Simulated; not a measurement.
# Charge state −1 of Pb_Ac in AcCl3 (P6_3/m), part 2 of 2

Aim: the structure, spin and electronic states of Pb_Ac in AcCl3 (P6_3/m) with charge −1. The model is a cell of 48 host atoms with 1 Ac taken out and 1 Pb put in.

Plane-wave PAW DFT, r2SCAN; relaxation and single points of a defect supercell at fixed charge in a uniform background.

So far: The structure; Relaxing the atoms, r2SCAN.

## (3) Levels and charges at this geometry

Level of this step: plane-wave PAW DFT, r2SCAN; single point of a charged defect supercell on the structure relaxed with r2SCAN.

This run also reports how far each state near the gap is spread.

Input file qm1.point/input.yaml:

```yaml
crystal:
  checkpoint: "../qm1.relax.run"
  host: checkpoint
total_charge: -1
basis:
  ecutwfc: 500
  xc_grid: 2
hamiltonian:
  xc: r2scan
kpoints:
  mp_grid: { grid: [1, 1, 1], shift: [0.25, 0.25, 0.25] }
scf:
  occupations: { method: fixed }
  max_iter: 60
output:
  forces: true
  eigenvalues: true
  charged_corrections:
    epsilon: [3.43, 3.43, 3.72]
    static_epsilon: [7.27, 7.27, 9.66]
    defect_position: [0.333333, 0.333333, 0.625]
  eigenstates: { localisation: true }
  populations: true
  band_densities: [{ bands: [v1, v1] }, { bands: [c1, c1] }]
  write_density: true
  write_potential: true
  volumetric_format: npy
  elf: true
checkpoint:
  read: "../qm1.relax.run"
  write: "../qm1.point.run"
  compress: false
  write_wavefunctions: false
  write_every: 100000
```

Started as:

```
> dft run input.yaml --threads 4 --pin off --max-ram 7536MiB --backend cpu --events-out ev --progress --plain --runs-dir out
```

Numbers of over 12 decimals in the logs are rounded to 6 here.

What it wrote:

```text
[...]
crystal.checkpoint: the structure is that of <dir>, a `relax` run, at its step 5: its result, under r2scan at a charge of -1 e; 48 atoms read, 0 with a starting moment; crystal.structure_sha256 for this input is
Ac: projections on atomic orbitals take those of the free atom [Xe 4f14] 5d10 5f0 6s2 6p6 6d1 7s2, of charge +0.00 (hamiltonian.pseudopotentials.projection_atoms); [...]
[...]
Crystal: 48 atoms, lattice volume = 1410.180 Å³
Basis set: ecut = 500 eV, 35895 PW (Γ), exchange–correlation on 240×240×150 points (8 copies of the dense FFT grid, shifted against one another)
Bands: 299, of which v1, the nominal top of the filled ones, is band 249 counted from 1 (248 counted from 0)
Symmetry: 1 space group operations
[...]
k-points: 1
[...]
SCF iter   1: F=—  HF=-227523.678657 eV  |F-HF|=—  |Δ(HF+E_count)|=         —  Δρ=6.24e-7  dr2=1.14e-8  dr2_τ=1.79e-10  ethr=7.27e-12  ⟨swp⟩=3.0  Hψ=739  notcnv=0
[...]
SCF iter   2: F=-227523.678657 eV  HF=-227523.678657 eV  |F-HF|=8.67e-9  |Δ(HF+E_count)|=   9.05e-9  Δρ=4.26e-7  dr2=5.75e-9  dr2_τ=7.59e-11  ethr=2.29e-12  ⟨swp⟩=7.0  Hψ=1558  notcnv=0
SCF 1 converged in 2 iterations: F = -227523.678657 eV  dr2 = 5.75e-9
[...]
SCF converged after 2 iterations
Free energy (F): -227523.678657 eV
[...]
Internal energy: -227523.678657 eV  (E = F + TS)
E sigma→0 (E₀):  -227523.678657 eV
Fermi energy:    3.991630 eV
[...]
--- Forces (eV/Å), atoms counted from 1 ---
  atom   1  Ac    -0.00527267    -0.00210437    -0.00313101
  atom   2  Ac     0.00239011    -0.00625759     0.00106582
  [... 5 atoms left out ...]
  atom   8  Cl     0.00354404     0.00570158    -0.00422279
  [... 7 atoms left out ...]
  atom  16  Cl    -0.00104786    -0.00421201    -0.00681945
  [... 3 atoms left out ...]
  atom  20  Cl    -0.00987070    -0.00002541    -0.00793203
  [... 8 atoms left out ...]
  atom  29  Pb     0.00267719     0.00060054    -0.00307259
  [... 2 atoms left out ...]
  atom  32  Cl     0.00094653    -0.00020442     0.00802716
  [... 1 atom left out ...]
  atom  34  Cl    -0.00101371     0.00595499    -0.00235851
  [... 2 atoms left out ...]
  atom  37  Cl    -0.00060276     0.00474992     0.00128699
  [... 2 atoms left out ...]
  atom  40  Cl    -0.00320946    -0.00138783     0.00568629
  [... 3 atoms left out ...]
  atom  44  Cl    -0.00513846     0.00367822     0.00520117
  [... 2 atoms left out ...]
  atom  47  Cl     0.00271788    -0.00101045    -0.00107725
  [... 1 atom left out ...]
  max |Σ_I F_I| component: 1.13e-4 eV/Å
[...]
F Makov-Payne    = n/a  (the rows are of the electrons' constant alone; dft place-levels tells what screens the charge)
[...]
--- Band table (eV) ---
[...]
--- Löwdin populations: 48 sites ---
  site symbol       q [e]
     0     Ac     20.4071
     1     Ac     20.4076
  [... 5 atoms left out ...]
     7     Cl      7.2561
  [... 7 atoms left out ...]
    15     Cl      7.2564
  [... 3 atoms left out ...]
    19     Cl      7.2558
  [... 8 atoms left out ...]
    28     Pb     13.0820
  [... 2 atoms left out ...]
    31     Cl      7.2566
  [... 1 atom left out ...]
    33     Cl      7.2484
  [... 2 atoms left out ...]
    36     Cl      7.2492
  [... 2 atoms left out ...]
    39     Cl      7.2566
  [... 3 atoms left out ...]
    43     Cl      7.2559
  [... 2 atoms left out ...]
    46     Cl      7.2495
  [... 1 atom left out ...]
  spilling = 0.001668 (of n_electrons = 498.000000)
--- Band densities, each state counted as filled ---
  window                                       electrons  max residual (eV)  cut levels
  bands: [v1, v1]                               2.000000             2.5e-9           0
  bands: [c1, c1]                               2.000000             1.2e-4           0
```

Run time: 56 s. Hardware: 4 threads of Arm Neoverse V1, shared host; peak memory 4.7 GiB.

From eigenstates.tsv, first k-point; energies on the run's zero. The participation number counts the atoms that a state is spread over, of 48; bands count from 0.

```
spin  band  energy (eV)  occupation  participation  largest share on  share
both   243        3.828        2.00           15.9              Cl16   0.14
both   244        3.834        2.00           21.1              Cl32   0.09
both   245        3.876        2.00           18.7              Cl40   0.11
both   246        3.884        2.00           17.9              Cl32   0.12
both   247        3.908        2.00           18.4              Cl47   0.11
both   248        3.992        2.00           18.8              Pb29   0.11
both   249        9.479        0.00            4.5              Pb29   0.46
both   250        9.502        0.00            4.1              Pb29   0.47
both   251        9.739        0.00            4.2              Pb29   0.47
both   252        9.850        0.00           30.1               Ac4   0.07
both   253        9.977        0.00           26.2               Ac4   0.08
```

Under r2SCAN at one point at (¼, ¼, ¼), the highest filled state is spread over 19 of 48 atoms, and the lowest empty one, 5.49 eV above it, is spread over 4 of 48 atoms.

Löwdin populations of the atoms near the centre, and their excess over far atoms of the same element, which can also hold differences between inequivalent host sites (the log counts sites from 0):

```
atom  distance from the centre (Å)  electrons  excess
Pb29                          0.01     13.082       -
Cl47                          3.06      7.250   0.050
Cl34                          3.06      7.248   0.049
Cl37                          3.07      7.249   0.050
Cl20                          3.08      7.256   0.056
 Cl8                          3.08      7.256   0.056
Cl16                          3.08      7.256   0.057
Cl32                          3.09      7.257   0.057
```

Smooth density of the highest filled band in the ab plane at fractional z = 0.625, through the centre, with atoms of Ac and Pb and Cl within 0.45 Å of it.

Ten even steps from '0' (-7.53 × 1e-2 Å⁻³) to '9' (8.29 × 1e-2 Å⁻³), each cell a mean:
```
44444556554444444444444444444444444444
44444444444444444444444444444444444444
44444444455544444444444444444444444444
44444444555444444444444444444444555544
44444444455544444444445544444444555444
44444444555544444444455444444445444444
44444444444444444444554444444555544444
44444444444444444445554444444454444444
44444444444444444444444444444444444444
44444444444444444444444445544444444444
44444444444444444444455567654444444444
44444566544444444445675698554444444444
44456886555444444445895675544444444455
44456767754455655445654554444444554555
44455577545666675444444444444445554554
44445555456610575444444444444445544444
44444444567414665444444444444444444444
44444444566666544444444444444444444444
44444444455554444444444444444444444445
44444444445554444444444444444444444455
44444444567655444454444444444444455454
44444444577654444554554444444444454444
44444456655444444444444444444444444444
44444579865444444444444444444444444444
```
Columns run along a (13.3 Å), rows up along b (13.3 Å). Atoms in or near the plane, at fractional coordinates: Ac at (0.00, 0.67), Pb at (0.33, 0.33), Ac at (0.67, 0.00), Cl at (0.17, 0.44), Cl at (0.51, 0.10), Cl at (0.84, 0.77), Cl at (0.23, 0.07), Cl at (0.56, 0.74), Cl at (0.90, 0.41), Cl at (0.26, 0.83), Cl at (0.60, 0.49), Cl at (0.93, 0.16).

Smooth density of the lowest empty band in the ab plane at fractional z = 0.625, through the centre, with atoms of Ac and Pb and Cl within 0.45 Å of it.

Ten steps, logarithmic in the rise over the least value, from '0' (0.00 Å⁻³) to '9' (0.16 Å⁻³), each cell a mean:
```
00000123333221000000000011000000000000
00001122221100000000000000000000000000
00011111000000000000000000000000001110
00110000110000000000000000000000123210
01110001112210000000000000000000242100
11100000012100000000000000000011110000
11000000110000000000000000000022210000
12111000000000000000000011211000000002
11211110000000000000000012332110011111
01111111000000000000000024443221122200
00111121100001122221023146543221111000
00122332100123344431365465432111100000
01234552321245677652465322211100000110
01233333323567889863244100000001110210
12212443256656789874100000000001110100
11111224688789989864200000000000000001
00000257898997787643100000000000000000
00012468998766665421000000000000000000
00023567888765433110000000000000000000
00123456664322210000000000000000000000
00112333223320000000010000011100000000
00011012445410000000000000111100000000
00000023332111100000000000000000000000
00000023443322100000000001000000000000
```
Columns run along a (13.3 Å), rows up along b (13.3 Å). Atoms in or near the plane, at fractional coordinates: Ac at (0.00, 0.67), Pb at (0.33, 0.33), Ac at (0.67, 0.00), Cl at (0.17, 0.44), Cl at (0.51, 0.10), Cl at (0.84, 0.77), Cl at (0.23, 0.07), Cl at (0.56, 0.74), Cl at (0.90, 0.41), Cl at (0.26, 0.83), Cl at (0.60, 0.49), Cl at (0.93, 0.16).

Electrostatic potential energy in the ab plane at fractional z = 0.625, through the centre, with atoms of Ac and Pb and Cl within 0.45 Å of it. With pseudopotentials it is smooth inside the atoms' cores, unlike the true potential.

Ten even steps from '0' (-49 eV) to '9' (12 eV), each cell a mean:
```
99999999999999999999874023037899999999
99999999999999999999875223578999999999
99999999975568999999887778899999999999
99999998510158999999998899999999878999
98888997201489999999875689999974115899
66678887557999999998400279999730026888
10147899999999999984102589999732478863
81058999999999999986457999999888998512
31478999999999999999999999999999986203
46899999999999999999999999999999986422
88999999999999999999997557999999988777
99999987789999999999841026999999999889
99999631269999999998610158999999986568
99996100389987778998756799999999730148
99985335898632237899999999999997300269
99998889985234237999999999999998546899
99999999862232378999999999999999999999
99999999874346899999999999999999999999
89999999988889999999999999999999998656
89999999999999999998778999999999972003
99999999866799999852137999888899830026
99999996201589998510148887666788854689
99999962003799998433688741003689999999
99999974468999999888986217403789999999
```
Columns run along a (13.3 Å; values clipped at the 3rd and 97th percentile), rows up along b (13.3 Å). Atoms in or near the plane, at fractional coordinates: Ac at (0.00, 0.67), Pb at (0.33, 0.33), Ac at (0.67, 0.00), Cl at (0.17, 0.44), Cl at (0.51, 0.10), Cl at (0.84, 0.77), Cl at (0.23, 0.07), Cl at (0.56, 0.74), Cl at (0.90, 0.41), Cl at (0.26, 0.83), Cl at (0.60, 0.49), Cl at (0.93, 0.16).

From the caveats of place-levels on the r2SCAN run of this state at one point at (¼, ¼, ¼), each cut to its opening words:

- charge −1: it parts from the run at its places by a charge that spreads by about 2.8 Å along one vector (1.6 Å or more is wide), by its potential at epsilon [3.43, 3.43, [...]

## (4) Results

```
charge                                                                 : −1
total moment                                                           : none, the run has no spin polarisation
energy gained in the first finished relaxation of this state as set up : 0.42 eV, from the randomly displaced start
largest displacement from the ideal sites                              : 0.05 Å
neighbours of Pb29                                                     : Cl 3.06, Cl 3.06, Cl 3.07, Cl 3.08, Cl 3.08, Cl 3.08, Cl 3.09, Cl 3.09, Cl 3.09 Å
move of Pb29 off its site                                              : 0.01 Å
highest filled state at the first k-point                              : spread over 19 of 48 atoms
lowest empty state at the first k-point                                : 5.49 eV above it, spread over 4 of 48 atoms
```

**Reading.** At charge −1 the cell relaxes by 0.42 eV from its start (a figure that depends in part on that start) in its first finished relaxation; after the last one (r2SCAN) atoms stand up to 0.05 Å from the ideal sites; at the first k-point the highest filled state is spread over 19 of 48 atoms and the lowest empty one lies 5.49 eV above it. place-levels (r2SCAN) holds charge −1 at 0 μB, and puts (0/−1) at 0.28 eV above the valence top, with a gap of 5.62 eV. The energy fell by 0.425 eV from the randomly displaced start; against the sites as typed, Ac2 ends farthest off, by 0.05 Å, once the mean shift is taken out. Against a neutral run at the same places, place-levels reads the difference in charge as wide (2.83 Å where it is widest against the cell, wide from 1.58 Å); the carrier so read can be that of either run. Limits: one k-point off the zone centre stands for the whole zone; r2SCAN makes the gap too small and tends to spread out bound carriers; spin–orbit coupling, which can matter with heavy atoms, is left out.

[Logs are printed without paths, hosts, clocks, repeated set-up lines and the standing remarks that a program may print on its own settings, such as how far it seeks lower states.]

[Hosts, paths, dates, database ids (printed as entryN), source tags and the programs' standing remarks are cut or masked in the printed files.]

[A defect's name tells the site on which it was built; relaxed atoms can leave that site.]

[For some hosts the program warned that the k-mesh of the response run may be too coarse for force constants and the static dielectric constant; such warnings are not shown here.]
